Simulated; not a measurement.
## CaO (Lime, Fm-3m): free strain along [001] against strain, fitted and tested on a withheld row

System: CaO (Lime, Fm-3m), 1 O and 1 Ca in the cell. From the study “CaO (Lime, Fm-3m) under uniaxial strain along [110]”.

Method: DFT LDA, scalar-relativistic, plane waves, PAW; PAW set soft_1. Settings shared by all rows: cutoff 420 eV, 8×8×8 k-mesh. The PAW files were made for PBE; the program adapts parts of them to the functional of the run, but their partial waves stay those of PBE, an approximation that was not tested in this session. Only the zone centre was solved, so an instability at another wavevector cannot show here.

Stress is positive in compression; energies are extrapolated to zero smearing, and E0 is that at rest; the edges not held and the atoms are relaxed in each cell.

Computed values, one withheld:

```csv
strain (%),free strain along [001] (%)
-4,0.579
-3,0.455
-2,0.315
-1,0.164
0,0.000
1,-0.177
2,?
3,-0.559
4,-0.761
```

Q: What free strain along [001] should the row at strain = 2 % hold? Fit a suitable law to the other rows.

**Law.** A free edge answers a strain in proportion at first, so a cubic holds the ratio and its change. In symbols, y = c0 + c1 x + c2 x² + c3 x³, both in %, with free strain along [001] in %.

**Fit.** Least squares on 8 rows gives c0 = -9.0819e-4, c1 = -0.17052, c2 = -0.0056479 and c3 = 1.8653e-4.

```csv
strain (%),computed,fit,computed − fit
-4,0.579,0.5789,0.0001
-3,0.455,0.4548,0.0002
-2,0.315,0.3160,-0.0010
-1,0.164,0.1638,0.0002
0,0.000,-0.0009,0.0009
1,-0.177,-0.1769,-0.0001
3,-0.559,-0.5583,-0.0007
4,-0.761,-0.7614,0.0004
```

At zero strain the ratio is −c1 = 0.171, the Poisson ratio for this pair of directions.

**Prediction.** At strain = 2 % the law predicts -0.3630 %. The computed value is -0.363 %, within one unit of its last digit of the prediction. The row lies between fitted rows, so this is an interpolation. The miss is of the size of the rounding of the printed values.

Wall times in the study that this comes from, which may hold more runs than are used here (LDA, CaO, 2 atoms, k-mesh 8×8×8, cutoff 420 eV), all on 4 threads of Intel Xeon at 2.50GHz (Skylake/Cascade Lake), shared host:

| run | runs | wall time |
| --- | --- | --- |
| cell relaxation | 10 | 3.1 to 24 s each |
| DFPT phonons | 9 | 17 to 25 s each |

[Logs are printed without paths, hosts, clocks, repeated set-up lines and the standing remarks that a program may print on its own settings, such as how far it seeks lower states.]

[Hosts, paths, dates, database ids (printed as entryN), source tags and the programs' standing remarks are cut or masked in the printed files.]
